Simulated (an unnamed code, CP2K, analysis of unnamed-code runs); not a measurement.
# V_Li in LiBr (Fm-3m): how far do the levels depend on the basis, the k-points and the program? (CP2K and the unnamed code), part 2 of 4

We place the charge-transition levels of V_Li in LiBr (Fm-3m) with atom-centred orbitals, then repeat the energies at other levels of method to see what holds. Model: a cell of 64 host atoms with 1 Li taken out.

CP2K and the unnamed code ; CP2K Gaussian and plane waves DFT, PBEsol, SR-DZVP basis, GTH potentials; charged supercells in a uniform background, point-charge correction with alignment at far sites.

So far. Step 3 (Band edges): The gap at this level is 4.89 eV.

### 4. Relaxing each charge state

Level of this step: CP2K Gaussian and plane waves DFT, PBEsol, SR-DZVP basis, GTH potentials; relaxation of all atoms of a defect supercell at fixed charge in a uniform background (CP2K).

Each state starts from the atoms near the defect displaced at random, so that no symmetry of the ideal site is imposed. An odd electron count needs spin polarisation, and the total moment is held fixed to keep the state apart from its neighbours in spin. Charge −1 is shown in full.

The input, defect.inp:

```
&GLOBAL
  PROJECT defect
  RUN_TYPE GEO_OPT
  PRINT_LEVEL LOW
&END GLOBAL
&FORCE_EVAL
  METHOD QS
  &DFT
    BASIS_SET_FILE_NAME BASIS_MOLOPT
    POTENTIAL_FILE_NAME GTH_POTENTIALS
    CHARGE -1
    &MGRID
      CUTOFF 500
      REL_CUTOFF 45
      NGRIDS 5
    &END MGRID
    &QS
      METHOD GPW
      EPS_DEFAULT 1.0E-10
      EXTRAPOLATION USE_PREV_P
    &END QS
    &SCF
      SCF_GUESS ATOMIC
      EPS_SCF 1.0E-5
      MAX_SCF 150
      ADDED_MOS 16
      CHOLESKY OFF
      EPS_EIGVAL 1.0E-7
      &DIAGONALIZATION ON
        ALGORITHM STANDARD
      &END DIAGONALIZATION
      &MIXING ON
        METHOD BROYDEN_MIXING
        ALPHA 0.4
        BETA 1.5
        NBUFFER 8
      &END MIXING
      &SMEAR ON
        METHOD FERMI_DIRAC
        ELECTRONIC_TEMPERATURE [K] 116.045
      &END SMEAR
    &END SCF
    &XC
      &XC_FUNCTIONAL
        &GGA_X_PBE_SOL
        &END GGA_X_PBE_SOL
        &GGA_C_PBE_SOL
        &END GGA_C_PBE_SOL
      &END XC_FUNCTIONAL
    &END XC
    &PRINT
      &KPOINTS ON
      &END KPOINTS
      &MULLIKEN ON
        &EACH
          QS_SCF 0
          GEO_OPT 0
          CELL_OPT 0
          MD 0
        &END EACH
        ADD_LAST NUMERIC
      &END MULLIKEN
      &MO ON
        ENERGIES T
        OCCUPATION_NUMBERS T
        &EACH
          QS_SCF 0
          GEO_OPT 0
          CELL_OPT 0
          MD 0
        &END EACH
        ADD_LAST NUMERIC
      &END MO
      &E_DENSITY_CUBE ON
        STRIDE 2 2 2
        &EACH
          QS_SCF 0
          GEO_OPT 0
          CELL_OPT 0
          MD 0
        &END EACH
        ADD_LAST NUMERIC
      &END E_DENSITY_CUBE
      &V_HARTREE_CUBE ON
        STRIDE 2 2 2
        &EACH
          QS_SCF 0
          GEO_OPT 0
          CELL_OPT 0
          MD 0
        &END EACH
        ADD_LAST NUMERIC
      &END V_HARTREE_CUBE
    &END PRINT
  &END DFT
  &SUBSYS
    &CELL
      A 10.8239387308 0.0000000000 0.0000000000
      B 0.0000000000 10.8239387308 0.0000000000
      C 0.0000000000 0.0000000000 10.8239387308
      PERIODIC XYZ
    &END CELL
    &COORD
      Li  -0.0153791634 -0.0084214291 0.0091273834
      Li  -0.0009841634 2.7097905709 2.7007713834
      Li  2.7008528366 -0.0012594291 2.7103873834
      Li  2.7046988366 2.7015045709 0.0104083834
      Br  -0.0052021634 0.0012665709 2.7110423834
      Br  0.0001488366 2.6983045709 0.0036173834
      Br  2.7052198366 -0.0020664291 0.0047813834
      Br  2.7007758366 2.7071045709 2.7112523834
      Li  -0.0055231634 -0.0005344291 5.4261703834
      Li  -0.0001801634 2.7010715709 8.1141293834
      Li  2.7084408366 0.0090155709 8.1331113834
      Li  2.6710121516 2.7080281562 5.4284327036
      Br  0.0025478366 -0.0041834291 8.1256633834
      Br  -0.0006831634 2.7079765709 5.4154653834
      Br  2.6995428366 0.0039945709 5.4185643834
      Br  2.7051508366 2.7128135709 8.1246693834
      Li  0.0054968366 5.3968795709 -0.0020406166
      Li  -0.0115231634 8.1145775709 2.6939023834
      Li  2.7330415944 5.4037516402 2.6858012202
      Li  2.7071638366 8.1167575709 -0.0034756166
      Br  -0.0039671634 5.4100065709 2.7057173834
      Br  0.0037528366 8.1081185709 -0.0029546166
      Br  2.7071798366 5.4111165709 -0.0068226166
      Br  2.7080288366 8.1195945709 2.6998553834
      Li  0.0066278366 5.4150185709 5.4111393834
      Li  0.0069658366 8.1087215709 8.1137643834
      Li  2.7064905394 5.4074808998 8.0818846404
      Li  2.7121929030 8.1418813177 5.3821728806
      Br  0.0070478366 5.4061545709 8.1167543834
      Br  0.0064158366 8.1188925709 5.4090413834
      Br  2.7239744984 5.4129513978 5.3804259958
      Br  2.7088288366 8.1259465709 8.1131253834
      Li  5.4062498366 0.0109305709 0.0015563834
      Li  5.3761741858 2.7200307775 2.7093595962
      Li  8.1234988366 -0.0083744291 2.7212883834
      Li  8.1154158366 2.6963185709 0.0038043834
      Br  5.4088688366 0.0040965709 2.7123253834
      Br  5.4062108366 2.7128895709 0.0046503834
      Br  8.1168878366 -0.0063374291 0.0013533834
      Br  8.1122738366 2.6997455709 2.7071993834
      Li  5.4017438366 -0.0016174291 5.4097063834
      Li  5.4007420426 2.7255669695 8.1457417148
      Li  8.1157998366 -0.0006944291 8.1243183834
      Li  8.1298084743 2.6807619720 5.4242306191
      Br  5.4144448366 0.0107225709 8.1226013834
      Br  5.4344194005 2.7113267507 5.4033128169
      Br  8.1114108366 -0.0075454291 5.4136583834
      Br  8.1142838366 2.7038265709 8.1188393834
      Li  5.4140578366 5.4231615709 -0.0017806166
      Li  5.3883381442 8.1135560910 2.7039669298
      Li  8.1396553214 5.3868521204 2.7188200046
      Li  8.1209248366 8.1032085709 -0.0121136166
      Br  5.4324299419 5.4363435024 2.7036257322
      Br  5.4147688366 8.1283315709 -0.0034376166
      Br  8.1213088366 5.4062405709 -0.0032516166
      Br  8.1165928366 8.1114915709 2.7028563834
      Li  5.4243219568 8.1480055750 8.1402025724
      Li  8.1273413628 5.4428986263 8.1019008583
      Li  8.1316139207 8.1008060761 5.3752221722
      Br  5.3942003937 5.4310851243 8.1027034661
      Br  5.4297630896 8.1446252158 5.4078358216
      Br  8.1146135683 5.4156384533 5.3821334790
      Br  8.1207618366 8.1140825709 8.1111753834
    &END COORD
    &KIND Li
      BASIS_SET DZVP-MOLOPT-SR-GTH-q3
      POTENTIAL GTH-PBE-q3
    &END KIND
    &KIND Br
      BASIS_SET DZVP-MOLOPT-SR-GTH-q7
      POTENTIAL GTH-PBE-q7
    &END KIND
    &PRINT
      &ATOMIC_COORDINATES ON
      &END ATOMIC_COORDINATES
      &CELL ON
      &END CELL
    &END PRINT
  &END SUBSYS
  &PRINT
    &FORCES ON
    &END FORCES
  &END PRINT
&END FORCE_EVAL
&MOTION
  &GEO_OPT
    OPTIMIZER BFGS
    MAX_ITER 80
    MAX_FORCE [eV*angstrom^-1] 0.03
    RMS_FORCE [eV*angstrom^-1] 0.03
    MAX_DR 5.0E-2
    RMS_DR 3.0E-2
  &END GEO_OPT
  &PRINT
    &TRAJECTORY ON
    &END TRAJECTORY
    &CELL ON
    &END CELL
    &FORCES ON
    &END FORCES
    &RESTART OFF
    &END RESTART
    &RESTART_HISTORY OFF
    &END RESTART_HISTORY
  &END PRINT
&END MOTION
```

On the command line:

```
OMP_NUM_THREADS=1 cp2k.psmp -i defect.inp -o defect.out
```

Numbers of over 12 decimals in the logs are rounded to 6 here.

The program printed:

```text
CP2K| version string:                                       CP2K version 2026.2
 CP2K| Input file name                                                defect.inp

[...]
GLOBAL| Basis set file name                                        BASIS_MOLOPT
 GLOBAL| Potential file name                                      GTH_POTENTIALS
[...]
GLOBAL| Project name                                                     defect
 GLOBAL| Run type                                                        GEO_OPT
[...]
GLOBAL| Total number of message passing processes                             1
 GLOBAL| Number of threads for this process                                    1
[...]
CELL| Volume [angstrom^3]:                                          1268.107222
 CELL| Vector a [angstrom]:      10.824     0.000     0.000   |a| =    10.823939
 CELL| Vector b [angstrom]:       0.000    10.824     0.000   |b| =    10.823939
 CELL| Vector c [angstrom]:       0.000     0.000    10.824   |c| =    10.823939
 CELL| Angle (b,c), alpha [degree]:                                    90.000000
 CELL| Angle (a,c), beta  [degree]:                                    90.000000
 CELL| Angle (a,b), gamma [degree]:                                    90.000000
 CELL| Numerically orthorhombic:                                             YES
 CELL| Periodicity                                                           XYZ

[...]
TOTAL NUMBERS AND MAXIMUM NUMBERS

  Total number of            - Atomic kinds:                                   2
                             - Atoms:                                         63
                             - Shell sets:                                    63
                             - Shells:                                       284
                             - Primitive Cartesian functions:                283
                             - Cartesian basis functions:                    634
                             - Spherical basis functions:                    602

  Maximum angular momentum of- Orbital basis functions:                        2
                             - Local part of the GTH pseudopotential:          6
                             - Non-local part of the GTH pseudopotential:      4

 MODULE QUICKSTEP: ATOMIC COORDINATES IN ANGSTROM

   Atom Kind Element         X             Y             Z       Z(eff)     Mass
[... as in the input ...]

 SCF PARAMETERS         Density guess:                                    ATOMIC
                        --------------------------------------------------------
                        max_scf:                                             150
                        max_scf_history:                                       0
                        max_diis:                                              4
                        --------------------------------------------------------
                        eps_scf:                                        1.00E-05
                        eps_scf_history:                                0.00E+00
                        eps_diis:                                       1.00E-01
                        eps_eigval:                                     1.00E-07
                        --------------------------------------------------------
                        level_shift [a.u.]:                             0.000000
                        added MOs                                        16    0
                        --------------------------------------------------------
                        Mixing method:                            BROYDEN_MIXING
                                                charge density mixing in g-space
                        --------------------------------------------------------
                        Smear method:                                FERMI_DIRAC
                        Electronic temperature [K]:                        116.0
                        Electronic temperature [a.u.]:                  3.67E-04
                        Accuracy threshold:                             1.00E-10
                        --------------------------------------------------------
                        No outer SCF

 BFGS| Use rational function optimization for step estimation:                NO
 BFGS| Use model Hessian for initial guess:                                  YES
 BFGS| Restart Hessian:                                                       NO
 BFGS| Trust radius:                                                       0.472

[...]
***                     STARTING GEOMETRY OPTIMIZATION                      ***
 ***                                   BFGS                                  ***
[...]
Extrapolation method: initial_guess

 Number of electrons:                                                        318
 Number of occupied orbitals:                                                159
 Number of molecular orbitals:                                               175

 Number of orbital functions:                                                602
 Number of independent orbital functions:                                    602

 SCF WAVEFUNCTION OPTIMIZATION

  Step     Update method    Convergence         Total energy    Change
[...]
OPT| Convergence limit for maximum step size                       0.0500000000
 OPT| Maximum step size is converged                                         YES
 OPT|
 OPT| RMS step size                                                 0.0091253804
 OPT| Convergence limit for RMS step size                           0.0300000000
 OPT| RMS step size is converged                                             YES
 OPT|
 OPT| Maximum gradient                                              0.0003628997
 OPT| Convergence limit for maximum gradient                        0.0005834072
 OPT| Maximum gradient is converged                                          YES
 OPT|
 OPT| RMS gradient                                                  0.0000963682
 OPT| Convergence limit for RMS gradient                            0.0005834072
 OPT| RMS gradient is converged                                              YES
 OPT| **************************************************************************

[...]
***                    GEOMETRY OPTIMIZATION COMPLETED                      ***
[...]
write_final_structure: Optimization converged, writing XYZ file gladly:
  defect-FINAL-1_4.xyz

 write_final_structure: Optimization converged, writing CIF file gladly:
  defect-FINAL-1_4.cif

 write_final_structure: Done!

                    Reevaluating energy at the minimum

 Extrapolation method: previous_p

 Number of electrons:                                                        318
 Number of occupied orbitals:                                                159
 Number of molecular orbitals:                                               175

 Number of orbital functions:                                                602
 Number of independent orbital functions:                                    602

 SCF WAVEFUNCTION OPTIMIZATION

  Step     Update method      Convergence         Total energy    Change
  ------------------------------------------------------------------------------
     1 Broy./Diag. 0.40E+00     0.00000489      -661.4345137005 -6.61E+02

  *** SCF run converged in     1 steps ***

  Electronic density on regular grids:       -317.9999999993        0.0000000007
  Core density on regular grids:              316.9999999475       -0.0000000525
  Total charge density on r-space grids:       -1.0000000518
  Total charge density g-space grids:          -1.0000000518

  Overlap energy of the core charge distribution:               1.63e-12
  Self energy of the core charge distribution:              -1081.410384
  Core Hamiltonian energy:                                    209.087185
  Hartree energy:                                             350.270485
  Exchange-correlation energy:                               -139.381799
  Electronic entropic energy:                                  -0.000000
  Fermi energy:                                                 0.205019

  Total energy:                                              -661.434514
  Total energy (extrapolated to T->0):                       -661.434514

 MO| EIGENVALUES AND OCCUPATION NUMBERS
 MO|
 MO|  Index      Eigenvalue [a.u.]        Eigenvalue [eV]             Occupation
 [... lower levels ...]
 MO|    150               0.024330               0.662052               2.000000
 MO|    151               0.024708               0.672337               2.000000
 MO|    152               0.029732               0.809051               2.000000
 MO|    153               0.029753               0.809610               2.000000
 MO|    154               0.029756               0.809696               2.000000
 MO|    155               0.038739               1.054143               2.000000
 MO|    156               0.038756               1.054601               2.000000
 MO|    157               0.038767               1.054896               2.000000
 MO|    158               0.039448               1.073444               2.000000
 MO|    159               0.039483               1.074392               2.000000
[...]
MO|    171               0.309739               8.428439               0.000000
 MO|    172               0.309763               8.429079               0.000000
 MO|    173               0.310765               8.456350               0.000000
 MO|    174               0.310787               8.456947               0.000000
 MO|    175               0.310792               8.457077               0.000000
 MO| Sum:                                                             318.000000
 MO| E(Fermi):            0.205019 a.u.          5.578864 eV
 MO| Band gap:            0.177254 a.u.          4.823320 eV

 The electron density is written in Cube    file format to the file:

 defect-ELECTRON_DENSITY-1_4.cube

 !-----------------------------------------------------------------------------!
                     Mulliken Population Analysis

 #  Atom  Element  Kind  Atomic population                           Net charge
       1     Li       1          2.491057                              0.508943
       2     Li       1          2.480970                              0.519030
       3     Li       1          2.480762                              0.519238
       4     Li       1          2.480972                              0.519028
       5     Br       2          7.538232                             -0.538232
       6     Br       2          7.538217                             -0.538217
       7     Br       2          7.538258                             -0.538258
       8     Br       2          7.538606                             -0.538606
       9     Li       1          2.492504                              0.507496
      10     Li       1          2.480974                              0.519026
[...]
59     Li       1          2.471147                              0.528853
      60     Br       2          7.518814                             -0.518814
      61     Br       2          7.519328                             -0.519328
      62     Br       2          7.519186                             -0.519186
      63     Br       2          7.538648                             -0.538648
 # Total charge                            318.000000                 -1.000000

 !-----------------------------------------------------------------------------!

 ENERGY| Total FORCE_EVAL ( QS ) energy [hartree]           -661.434514
```

The steps and moves of this run count from the displaced start.

The steps of the relaxation:

| step | energy less that of the first step (eV) |
| --- | --- |
| 0 | 0.0000 |
| 1 | -0.1533 |
| 2 | -0.2580 |
| 3 | -0.2622 |
| 4 | -0.2677 |

The atoms that moved most (Å):

| atom | dx | dy | dz | length |
| --- | --- | --- | --- | --- |
| Li57 | -0.008 | -0.073 | -0.079 | 0.108 |
| Li12 | 0.088 | 0.060 | -0.011 | 0.107 |
| Li44 | -0.072 | 0.075 | -0.008 | 0.104 |
| Br31 | -0.100 | 0.003 | 0.022 | 0.102 |
| Br60 | 0.020 | -0.009 | 0.098 | 0.100 |
| Li28 | 0.059 | -0.075 | 0.020 | 0.098 |
| Li42 | 0.009 | 0.054 | -0.081 | 0.098 |
| Br62 | 0.094 | -0.008 | 0.024 | 0.097 |

Neighbours of the ideal centre at the end:

| atom | distance (Å) |
| --- | --- |
| Br62 | 2.792 |
| Br53 | 2.792 |
| Br31 | 2.793 |
| Br60 | 2.793 |
| Br46 | 2.793 |
| Br61 | 2.797 |
| Li34 | 3.732 |
| Li27 | 3.734 |
| Li59 | 3.734 |
| Li58 | 3.737 |
| Li50 | 3.740 |
| Li42 | 3.743 |
| Li28 | 3.745 |
| Li19 | 3.745 |
| Li51 | 3.746 |
| Li44 | 3.748 |

Energies on the run's own zero. States near gap, by row:

| spin | k | band | energy (eV) | filled by count |
| --- | --- | --- | --- | --- |
| both | 0 | 155 | 1.054 | 1 |
| both | 0 | 156 | 1.055 | 1 |
| both | 0 | 157 | 1.055 | 1 |
| both | 0 | 158 | 1.073 | 1 |
| both | 0 | 159 | 1.074 | 1 |
| both | 0 | 160 | 5.898 | 0 |
| both | 0 | 161 | 7.045 | 0 |
| both | 0 | 162 | 7.164 | 0 |
| both | 0 | 163 | 7.164 | 0 |

The states that were run, at the zone centre alone, on 1 thread of Arm Neoverse V1, shared host:

| charge | moment (μB) | outcome | structures computed | largest displacement of a host atom from its site (Å) | lowest empty less highest filled level (eV) |
| --- | --- | --- | --- | --- | --- |
| −1 | 0 | converged | 5 | 0.09 | 4.82 |
| +1 | 0 | converged | 5 | 0.08 | 0.00 |
| 0 | 1 | not converged | - | - | - |

At charge +1 filled and empty levels, counted over both spins and all k-points, touch or overlap: the last carrier shares a level or a band, or the held moment keeps an electron of one spin above an empty level of the other.

Against the host's sites the lattice moves most at charge −1 (0.09 Å); the smallest move among the states is 0.08 Å.

(Part 2 of 4 ends here.)

[Logs are printed without paths, hosts, clocks, repeated set-up lines and the standing remarks that a program may print on its own settings, such as how far it seeks lower states.]

[Hosts, paths, dates, database ids (printed as entryN), source tags and the programs' standing remarks are cut or masked in the printed files.]

[For some hosts the program warned that the k-mesh of the response run may be too coarse for force constants and the static dielectric constant; such warnings are not shown here.]

[Charge tables in the logs are Mulliken or Hirshfeld populations, whose sizes and signs can differ; where basis functions stand at a vacancy, SIESTA counts their charge against the missing atom's valence.]

[In relaxation paths of CP2K, step 0 can be the structure after the first move, since the trajectory file begins there, and the last row can be the final structure solved once more.]
